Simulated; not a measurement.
# Nb (Im-3m, 1 atom in the cell): converging a phonon calculation

Wanted: convergence of the phonons of Nb (Im-3m, 1 atom in the cell) against cost.

Method: DFT PBEsol, scalar-relativistic, plane waves, PAW.

Most raw output is cut from this account.

The database entry behind the starting cell differs from later determinations by our own check (about 0.8 % long, hydrogen-cycled sample), so it need not match the best structure at ambient conditions.

### Step 1. Starting point

It takes space group Im-3m (No. 229, cubic). The conventional cell has a = 3.272 Å, b = 3.272 Å, c = 3.272 Å, α = 90.00°, β = 90.00°, γ = 90.00°. Nearest to Nb lie 8 Nb at 2.83 Å.

Coordinates:

```cif
data_structure
_symmetry_space_group_name_H-M 'Im-3m'
_symmetry_Int_Tables_number 229
_cell_length_a 3.2724
_cell_length_b 3.2724
_cell_length_c 3.2724
_cell_angle_alpha 90.000
_cell_angle_beta 90.000
_cell_angle_gamma 90.000
_cell_volume 35.04
loop_
_atom_site_label
_atom_site_type_symbol
_atom_site_symmetry_multiplicity
_atom_site_Wyckoff_symbol
_atom_site_fract_x
_atom_site_fract_y
_atom_site_fract_z
_atom_site_occupancy
Nb1 Nb 2 a 0.00000 0.00000 0.00000 1
```

### Step 2. Relaxing to small forces for the phonons

Phonons need a cell at rest on their own settings, so the relaxation is repeated with tight tolerances on forces and stress on the k mesh and occupations of the first response run.

Contents of input.yaml:

```yaml
crystal:
  lattice:
    - [-1.6362222516, 1.6362222516, 1.6362222516]
    - [1.6362222516, -1.6362222516, 1.6362222516]
    - [1.6362222516, 1.6362222516, -1.6362222516]
  atoms:
    - { symbol: Nb, position: [0.0, 0.0, 0.0] }
kpoints:
  mp_grid: { grid: [20, 20, 20] }
hamiltonian:
  xc: pbesol
scf:
  occupations: { method: methfessel_paxton, width: 0.2 }
output:
  forces: true
  stress: true
  eigenvalues: true
  write_density: true
  write_potential: true
  elf: true
  volumetric_format: npy
relax:
  adjacent_minimum: "off"
  f_tol: 0.001
  max_steps: 60
  cell: { stress_tol: 0.01 }
```

Command:

```bash
$ dft run input.yaml --threads 4 --pin off --max-ram 7168MiB --backend cpu --events-out ev --progress --plain --runs-dir out
```

It took 2.8 s on 4 threads of Arm Neoverse V2, shared host; peak memory 0.34 GiB; 9.8 s of CPU time.

Little changed from the start: no atom moved by 0.005 Å and no cell edge by 0.1 %.

This step gave:

```yaml
pressure: -0.001247 GPa
volume_per_atom: 17.50 Å³
gap_on_the_k_mesh: 0 eV
```

Electrostatic potential energy in the ac plane of the conventional cell at fractional y = 0.000, with atoms of Nb within 0.2 Å of it. With pseudopotentials it is smooth inside the atoms' cores, unlike the true potential.

Ten even steps from '0' (-66 eV) to '9' (20 eV), each cell a mean:
```
00258999997410
11468999998531
44689999998754
77899999999887
89999999999999
99999999999999
99999999999999
99999999999999
99999999999999
78899999999988
55789999999865
22478999998642
00258999997410
00257999987410
```
Columns run along a (3.3 Å; values clipped at the 3rd and 97th percentile), rows up along c (3.3 Å), edges of the conventional cell, whose origin can differ from the input's. Atoms in or near the plane, at fractional coordinates: Nb at (0.00, 0.00).

Valence density in the ac plane of the conventional cell at fractional y = 0.000, with atoms of Nb within 0.2 Å of it. It is the smooth field of the valence electrons, not physical close to the nuclei.

Ten even steps from '_' (0.2 e/Å³) to '@' (5.1 e/Å³), each cell a mean:
```
@@@@##--____________..==%%@@
@@%%++::______________--**%%
====::________________..--==
....______________________..
____________________________
____________________________
____________________________
____________________________
____________________________
..__________________________
----..__________________::--
%%##==..______________::++##
@@@@##--____________..==%%@@
@@@@%%--..__________..==@@@@
```
Columns run along a (3.3 Å), rows up along c (3.3 Å), edges of the conventional cell, whose origin can differ from the input's. Atoms in or near the plane, at fractional coordinates: Nb at (0.00, 0.00).

ELF in the ac plane of the conventional cell at fractional y = 0.000, with atoms of Nb within 0.2 Å of it. It is the smooth field of the valence electrons, not physical close to the nuclei.

Values, 14 rows by 14 columns, each cell a mean:
```
0.40 0.57 0.71 0.58 0.30 0.19 0.29 0.35 0.26 0.19 0.36 0.65 0.72 0.54
0.67 0.71 0.69 0.50 0.27 0.23 0.34 0.41 0.31 0.21 0.30 0.57 0.73 0.72
0.67 0.64 0.52 0.34 0.24 0.30 0.42 0.46 0.39 0.27 0.25 0.39 0.57 0.65
0.39 0.36 0.29 0.25 0.29 0.38 0.45 0.48 0.44 0.35 0.26 0.25 0.30 0.36
0.19 0.20 0.23 0.29 0.36 0.42 0.44 0.44 0.44 0.41 0.35 0.27 0.21 0.19
0.24 0.27 0.34 0.41 0.44 0.43 0.40 0.38 0.41 0.44 0.44 0.39 0.31 0.26
0.33 0.36 0.43 0.47 0.47 0.42 0.37 0.35 0.38 0.44 0.48 0.46 0.41 0.35
0.27 0.30 0.37 0.43 0.45 0.43 0.39 0.37 0.40 0.44 0.45 0.42 0.34 0.29
0.17 0.20 0.25 0.33 0.40 0.43 0.43 0.42 0.43 0.42 0.38 0.30 0.23 0.19
0.30 0.28 0.24 0.24 0.30 0.40 0.45 0.47 0.44 0.36 0.29 0.24 0.27 0.30
0.61 0.57 0.44 0.29 0.24 0.33 0.43 0.47 0.41 0.29 0.25 0.34 0.50 0.58
0.71 0.73 0.66 0.44 0.24 0.25 0.37 0.43 0.34 0.23 0.29 0.52 0.69 0.71
0.49 0.64 0.73 0.57 0.28 0.20 0.30 0.36 0.27 0.20 0.36 0.64 0.71 0.57
0.19 0.49 0.71 0.61 0.30 0.17 0.27 0.33 0.24 0.19 0.39 0.67 0.67 0.40
```
Columns run along a (3.3 Å), rows up along c (3.3 Å), edges of the conventional cell, whose origin can differ from the input's. Atoms in or near the plane, at fractional coordinates: Nb at (0.00, 0.00).

The forces vanish by symmetry and the pressure is -0.001 GPa, within the tolerances set. The cell now holds 17.50 Å³/atom.

### Step 3. Response at finite wavevector

Stability and thermal properties need the whole zone. Linear response on a 4×4×4 q mesh gives force constants as far as a supercell of that size would.

Contents of input.yaml:

```yaml
crystal:
  lattice:
    - [-1.635410055, 1.635410055, 1.635410055]
    - [1.635410055, -1.635410055, 1.635410055]
    - [1.635410055, 1.635410055, -1.635410055]
  atoms:
    - { symbol: Nb, position: [0.0, 0.0, 0.0] }
kpoints:
  mp_grid: { grid: [20, 20, 20] }
hamiltonian:
  xc: pbesol
scf:
  occupations: { method: methfessel_paxton, width: 0.2 }
output:
  eigenvalues: true
phonons:
  method: dfpt
  qmesh: [4, 4, 4]
  temperatures: { t_max: 1000, t_step: 50 }
  qpath:
    path:
      - [[0.0, 0.0, 0.0], [0.5, -0.5, 0.5], [0.0, 0.0, 0.5], [0.0, 0.0, 0.0], [0.25, 0.25, 0.25], [0.5, -0.5, 0.5]]
      - [[0.25, 0.25, 0.25], [0.0, 0.0, 0.5]]
    npoints: 10
```

Run time: 1.7 min. Hardware: 4 threads; peak memory 3.4 GiB.

Numbers from this step:

```yaml
sum_rule_residual_before_enforcement: 3.17e-7 eV/Å²
lowest_frequency_on_the_path: -36.74 cm⁻¹
highest_frequency_on_the_path_or_at_a_solved_wavevector: 217.8 cm⁻¹
lowest_mode_on_the_q_mesh_acoustic_modes_at_gamma_apart: 73.5 cm⁻¹
```

Frequencies (cm⁻¹) solved at each irreducible wavevector; negative means imaginary. Frequencies by wavevector, by row:

```csv
q in reciprocal lattice units,star,mode 1,mode 2,mode 3
0 0 0,1,0,0,0
0 0 0.25,12,73.5,99.1,139.9
0 0 -0.5,6,141.3,172.4,186.4
0 0.25 0.25,24,124.4,130.1,207
0.25 0.25 0.25,2,173.9,173.9,173.9
0.25 0.25 -0.25,6,105.3,105.3,200.9
0.25 -0.5 -0.5,12,125.2,192.2,198.9
-0.5 -0.5 -0.5,1,217.8,217.8,217.8
```

Interpolated from a 4×4×4 q mesh. The phonon branches at the labelled points (cm⁻¹):

```
    point  branch 1  branch 2  branch 3
        Γ         0         0         0
  halfway       105       105       201
        H       218       218       218
  halfway       125       192       199
        N       141       172       186
  halfway        74        99       140
        Γ         0         0         0
  halfway        82        82       187
        P       174       174       174
  halfway       121       186       186
        H       218       218       218
jump to P       174       174       174
  halfway       141       162       197
        N       141       172       186
```

Symmetry leaves 8 wavevectors to solve. The lowest mode among them, the acoustic zeros apart, lies at q = (0, 0, 0.25) and is real, 73.5 cm⁻¹. Between them the interpolated path dips to 37i cm⁻¹.

### Step 4. Another q mesh, q mesh 2×2×2

The q mesh is changed to 2×2×2, to see how far the force constants must reach.

Edit input.yaml of step 3 so:

```diff
@@ -17,3 +17,3 @@
   method: dfpt
-  qmesh: [4, 4, 4]
+  qmesh: [2, 2, 2]
   temperatures: { t_max: 1000, t_step: 50 }
```

Wall time 16 s (4 threads); peak memory 1.1 GiB.

Numbers from this step:

- lowest frequency on the path: 0 cm⁻¹
- mean frequency: 161.3 cm⁻¹
- lowest mode on the q mesh (acoustic modes at Γ apart): 141.3 cm⁻¹

Frequencies (cm⁻¹) solved at each irreducible wavevector; negative means imaginary. Frequencies by wavevector, by row:

```csv
q in reciprocal lattice units,star,mode 1,mode 2,mode 3
0 0 0,1,0,0,0
0 0 -0.5,6,141.3,172.4,186.4
-0.5 -0.5 -0.5,1,217.8,217.8,217.8
```

Interpolated from a 2×2×2 q mesh, rough between the solved points. Phonon branches along the path, in cm⁻¹:

```
    point  branch 1  branch 2  branch 3
        Γ         0         0         0
  halfway       156       164       164
        H       218       218       218
  halfway       184       196       203
        N       141       172       186
  halfway       100       122       132
        Γ         0         0         0
  halfway       127       127       154
        P       174       174       174
  halfway       174       195       195
        H       218       218       218
jump to P       174       174       174
  halfway       154       173       185
        N       141       172       186
```

The highest branch reaches 218 cm⁻¹ on this path, at H. No branch goes imaginary on this path.

### Step 5. Another q mesh, k-mesh 21×21×21, q mesh 3×3×3

The q mesh is changed to 3×3×3, to see how far the force constants must reach; the k mesh is 21×21×21, against 20×20×20 in the base run, so that the q mesh divides it.

Edit input.yaml of step 4 so:

```diff
@@ -8,3 +8,3 @@
 kpoints:
-  mp_grid: { grid: [20, 20, 20] }
+  mp_grid: { grid: [21, 21, 21] }
 hamiltonian:
@@ -17,3 +17,3 @@
   method: dfpt
-  qmesh: [2, 2, 2]
+  qmesh: [3, 3, 3]
   temperatures: { t_max: 1000, t_step: 50 }
```

Wall time 54 s (4 threads); peak memory 2.2 GiB; 3.4 min of CPU time.

Frequencies (cm⁻¹) solved at each irreducible wavevector; negative means imaginary. Frequencies by wavevector, by row:

| q in reciprocal lattice units | star | mode 1 | mode 2 | mode 3 |
| --- | --- | --- | --- | --- |
| 0 0 0 | 1 | 0 | 0 | 0 |
| 0 0 0.3333 | 12 | 115.5 | 125.8 | 156.1 |
| 0 0.3333 0.3333 | 8 | 108.1 | 166.1 | 166.1 |
| 0.3333 0.3333 -0.3333 | 6 | 173.1 | 173.1 | 181.3 |

### Step 6. Another q mesh, k-mesh 24×24×24, q mesh 6×6×6

The q mesh is changed to 6×6×6, to see how far the force constants must reach; the k mesh is 24×24×24, against 20×20×20 in the base run, so that the q mesh divides it.

Edit input.yaml of step 5 so:

```diff
@@ -8,3 +8,3 @@
 kpoints:
-  mp_grid: { grid: [21, 21, 21] }
+  mp_grid: { grid: [24, 24, 24] }
 hamiltonian:
@@ -17,3 +17,3 @@
   method: dfpt
-  qmesh: [3, 3, 3]
+  qmesh: [6, 6, 6]
   temperatures: { t_max: 1000, t_step: 50 }
```

The job ended after 12 min (4 threads; peak memory 4.3 GiB).

Frequencies (cm⁻¹) solved at each irreducible wavevector; negative means imaginary. Frequencies by wavevector, by row:

```
q in reciprocal lattice units  star  mode 1  mode 2  mode 3
                        0 0 0     1       0       0       0
                   0 0 0.1667    12    38.2    61.9   104.4
                   0 0 0.3333    12   116.9   128.3   158.3
                     0 0 -0.5     6   138.8   170.2   184.2
              0 0.1667 0.1667    24    69.8   103.4   161.9
              0 0.1667 0.3333    48   131.4   137.7   201.1
              0 0.3333 0.3333     8   111.4   169.2   169.2
         0.1667 0.1667 0.1667     8   124.1   124.1   203.6
         0.1667 0.1667 0.3333    12   145.1   158.3     183
        0.1667 0.1667 -0.1667     6    39.4    39.4   163.8
        0.1667 0.3333 -0.3333    24     117     124   189.5
             0.1667 -0.5 -0.5    12   140.4   182.9   193.2
          0.1667 -0.5 -0.3333    24   136.7   164.1   197.1
        0.3333 0.3333 -0.3333     6   174.3   174.3   185.9
             0.3333 -0.5 -0.5    12   167.7   207.3   211.8
               -0.5 -0.5 -0.5     1   221.4   221.4   221.4
```

### Step 7. Comparing the runs

Times are for 4 threads of Arm Neoverse V2, shared host. The series side by side:

```
no.  q mesh    k-mesh  mean frequency (cm⁻¹)  lowest frequency on the path (cm⁻¹)    time  memory (GiB)
  1   2×2×2  20×20×20                  161.3                                    0    16 s           1.1
  2   3×3×3  21×21×21                  143.2                                    0    54 s           2.2
  3   6×6×6  24×24×24                  146.4                                    0  12 min           4.3
```

The runs together. Phonon density of states against wavenumber; read off at these points; values in 1/cm⁻¹/cell:

```csv
wavenumber (cm⁻¹),"2×2×2, 20×20×20","3×3×3, 21×21×21","6×6×6, 24×24×24"
1.0,0,0,0
7.0,1.0e-5,1.0e-5,5.0e-5
13.0,4.0e-5,4.0e-5,2.2e-4
19.0,1.1e-4,1.1e-4,4.9e-4
25.0,2.4e-4,2.3e-4,8.9e-4
31.0,3.7e-4,3.6e-4,0.00162
37.0,5.5e-4,5.5e-4,0.00311
43.0,7.5e-4,7.5e-4,0.00537
49.0,0.00101,0.001,0.00518
55.0,0.00129,0.00131,0.0053
59.0,0.0015,0.00154,0.00546
65.0,0.00189,0.00195,0.00574
71.0,0.00231,0.00245,0.00613
77.0,0.00282,0.00304,0.00666
83.0,0.0034,0.00379,0.00715
89.0,0.00407,0.00471,0.00774
95.0,0.00486,0.00591,0.00852
101.0,0.0058,0.00753,0.00941
107.0,0.0069,0.0106,0.0113
113.0,0.00824,0.0240,0.0138
119.0,0.00993,0.0508,0.0170
125.0,0.0120,0.0426,0.0230
131.0,0.0148,0.0487,0.0317
137.0,0.019,0.0349,0.0395
143.0,0.0273,0.0307,0.0282
149.0,0.0302,0.0293,0.0229
155.0,0.0340,0.0280,0.0234
161.0,0.0369,0.0271,0.0165
165.0,0.0338,0.0267,0.0154
171.0,0.0432,0.0265,0.0150
173.0,0.0535,0.0264,0.0149
177.0,0.0419,0.0268,0.0157
183.0,0.0608,0.0273,0.0196
189.0,0.0376,0.0236,0.0326
195.0,0.0248,0.0191,0.0507
201.0,0.0180,-,0.0260
207.0,0.0128,-,0.00622
213.0,0.00764,-,0.00469
219.0,0,-,0.00297
```

The runs together, line C_V. C_V against temperature; values in J/mol-atom/K:

```
temperature (K)  2×2×2, 20×20×20  3×3×3, 21×21×21  6×6×6, 24×24×24
              0                0                0                0
             50             5.84             7.61             7.71
            100             16.2             17.6             17.3
            150             20.4             21.3             21.0
            200             22.2             22.8             22.6
            250             23.2             23.5             23.4
            300             23.7             23.9             23.9
            350             24.0             24.2             24.1
            400             24.2             24.4             24.3
            450             24.4             24.5             24.5
            500             24.5             24.6             24.5
            550             24.6             24.6             24.6
            600             24.6             24.7             24.7
            650             24.7             24.7             24.7
            700             24.7             24.8             24.7
            750             24.7             24.8             24.8
            800             24.8             24.8             24.8
            850             24.8             24.8             24.8
            900             24.8             24.8             24.8
            950             24.8             24.8             24.8
           1000             24.8             24.9             24.8
```

### Step 8. Another k mesh, k-mesh 6×6×6, q mesh 2×2×2

The k mesh is changed to 6×6×6 on a small fixed q mesh, to find the coarsest that serves.

Edit input.yaml of step 6 so:

```diff
@@ -8,3 +8,3 @@
 kpoints:
-  mp_grid: { grid: [24, 24, 24] }
+  mp_grid: { grid: [6, 6, 6] }
 hamiltonian:
@@ -17,3 +17,3 @@
   method: dfpt
-  qmesh: [6, 6, 6]
+  qmesh: [2, 2, 2]
   temperatures: { t_max: 1000, t_step: 50 }
```

Run time: 1.2 s. Hardware: 4 threads; peak memory 0.34 GiB.

The run finished; it serves as a test, and its numbers are not taken as the result.

### Step 9. Another k mesh, k-mesh 10×10×10, q mesh 2×2×2

The k mesh is changed to 10×10×10 on a small fixed q mesh, to find the coarsest that serves.

Edit input.yaml of step 8 so:

```diff
@@ -8,3 +8,3 @@
 kpoints:
-  mp_grid: { grid: [6, 6, 6] }
+  mp_grid: { grid: [10, 10, 10] }
 hamiltonian:
```

Wall time 2.8 s (4 threads); peak memory 0.41 GiB; 9.4 s of CPU time.

The run finished; it serves as a test, and its numbers are not taken as the result.

### Step 10. Another k mesh, k-mesh 16×16×16, q mesh 2×2×2

The k mesh is changed to 16×16×16 on a small fixed q mesh, to find the coarsest that serves.

Edit input.yaml of step 9 so:

```diff
@@ -8,3 +8,3 @@
 kpoints:
-  mp_grid: { grid: [10, 10, 10] }
+  mp_grid: { grid: [16, 16, 16] }
 hamiltonian:
```

Wall time 8.8 s (4 threads); peak memory 0.73 GiB; 32 s of CPU time.

Against step 4 (now k-mesh 16×16×16), the lowest mode on the q mesh (acoustic modes at Γ apart) goes from 141 cm⁻¹ to 149 cm⁻¹ and the mean frequency goes from 161 cm⁻¹ to 166 cm⁻¹.

### Step 11. Another k mesh, q mesh 2×2×2

The k mesh is changed to 20×20×20 on a small fixed q mesh, to find the coarsest that serves.

Edit input.yaml of step 10 so:

```diff
@@ -8,3 +8,3 @@
 kpoints:
-  mp_grid: { grid: [16, 16, 16] }
+  mp_grid: { grid: [20, 20, 20] }
 hamiltonian:
```

Elapsed: 16 s, on 4 threads; peak memory 1.1 GiB; 60 s of CPU time.

Against step 10 (now k-mesh 20×20×20), the lowest mode on the q mesh (acoustic modes at Γ apart) goes from 149 cm⁻¹ to 141 cm⁻¹ and the mean frequency goes from 166 cm⁻¹ to 161 cm⁻¹.

### Step 12. Another k mesh, k-mesh 30×30×30, q mesh 2×2×2

The k mesh is changed to 30×30×30 on a small fixed q mesh, to find the coarsest that serves.

Edit input.yaml of step 11 so:

```diff
@@ -8,3 +8,3 @@
 kpoints:
-  mp_grid: { grid: [20, 20, 20] }
+  mp_grid: { grid: [30, 30, 30] }
 hamiltonian:
```

It took 52 s on 4 threads; peak memory 3.1 GiB; 3.2 min of CPU time.

(Part 1 of 2 ends here.)

[Logs are printed without paths, hosts, clocks, repeated set-up lines and the standing remarks that a program may print on its own settings, such as how far it seeks lower states.]

[Hosts, paths, dates, database ids (printed as entryN), source tags and the programs' standing remarks are cut or masked in the printed files.]
